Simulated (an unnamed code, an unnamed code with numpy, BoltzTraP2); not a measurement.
# LaN: |S| of electrons against n = N_ionised, fitted and tested on a withheld row

System: LaN, 2 La and 2 N in the cell, space group P6_3mc. Cell as run: a = 4.101, b = 4.101, c = 5.720 Å, angles 90.0, 90.0, 120.0°, 4 atoms. From the study “LaN: polar coupling, polarons and model mobilities”.

Method: DFT LDA, scalar-relativistic, plane waves, PAW (unnamed code). Settings shared by all rows: cutoff 420 eV. The relaxation-time mobilities include in-scattering, computed again from the inputs after a first pass without it. The continuum model cannot tell whether a carrier traps itself on a few atoms, as holes do in many halides and oxides. Two models stand side by side: the polaron model dresses the carrier and counts polar modes alone, while the relaxation-time model keeps the bare mass and adds acoustic and impurity scattering, so their mobilities need not agree. Hellwarth's formula also reads low where kT is well under the phonon energy, by about 3kT/2ħω. These are closed-form models on parabolic, isotropic bands, good for trends.

Parabolic valleys; elastic rates added, polar scattering with in-scattering (Rode's ladder).

Computed values, one withheld:

```csv
n = N_ionised (cm⁻³),|S| of electrons (μV/K)
1.000e15,927
1.000e16,?
1.000e17,533
1.000e18,343
1.000e19,165
1.000e20,56
```

Q: What |S| of electrons should the row at n = N_ionised = 1.000e16 cm⁻³ hold? Fit a suitable law to the other rows.

**Law.** For a non-degenerate semiconductor the Seebeck coefficient moves by (k/e) ln 10 = 198 μV/K for each decade of carriers, a straight line in log10 n. Only rows with |S| over 200 μV/K (a picked bound, near the onset of degeneracy) and past any maximum of |S| are used. In symbols, S = c0 + c1 log10 n, with |S| of electrons in μV/K.

**Fit.** Least squares on 3 rows: the means are 16.6667 for log10 n and 601 for the value; the sums about the means are Sxx = 4.66667 and Sxy = -910. So c1 = Sxy/Sxx = -195 and c0 = 601 − c1 × 16.6667 = 3851.

```csv
n = N_ionised (cm⁻³),log10 n,computed,fit,computed − fit
1.000e15,15,927,926.0,1.0
1.000e17,17,533,536.0,-3.0
1.000e18,18,343,341.0,2.0
```

The slope is -195 μV/K a decade, 98 % of the non-degenerate 198.

**Prediction.** At n = N_ionised = 1.000e16 cm⁻³, log10 n = 16, so the law predicts 731.0 μV/K. The computed value is 729 μV/K, 2.0 below the prediction (0.3 % of it). The row lies between fitted rows, so this is an interpolation.

Measured cost of this study's runs, whether or not they are used above (LaN, 4 atoms), all on 2 threads of Intel Xeon 6975P-C (Granite Rapids), shared host:

| program | run | level | k-mesh | cutoff | dense mesh | runs | wall time |
| --- | --- | --- | --- | --- | --- | --- | --- |
| unnamed code | SCF | LDA | 6×6×4 | 420 eV | – | 2 | 1.4 to 1.8 s each |
| unnamed code | cell relaxation | LDA | 9×9×6 | 420 eV | – | 2 | 4.8 to 24 s each |
| unnamed code | SCF, dense-mesh levels and bands, from a saved state | LDA | 9×9×6 | 420 eV | 18×18×10 | 1 | 10 s |
| unnamed code | SCF and states at listed k-points, from a saved state | LDA | 9×9×6 | 420 eV | – | 3 | 2.5 to 10 s each |
| BoltzTraP2 | BoltzTraP2 interpolation and integration | LDA | – | – | 18×18×10 | 1 | 3.9 s |
| unnamed code | relaxation of atoms and states at listed k-points | LDA | 6×6×4 | 420 eV | – | 6 | 3.3 to 9 s each |
| unnamed code | SCF | LDA, spin-orbit | 6×6×4 | 420 eV | – | 1 | 6.3 s |
| unnamed code | DFPT phonons | LDA | 9×9×6 | 420 eV | – | 1 | 84 s |

[Launcher and loader lines and one remark on files are left out of these logs.]

[Logs are printed without paths, hosts, clocks, repeated set-up lines and the standing remarks that a program may print on its own settings, such as how far it seeks lower states.]

[Hosts, paths, dates, database ids (printed as entryN), source tags and the programs' standing remarks are cut or masked in the printed files.]
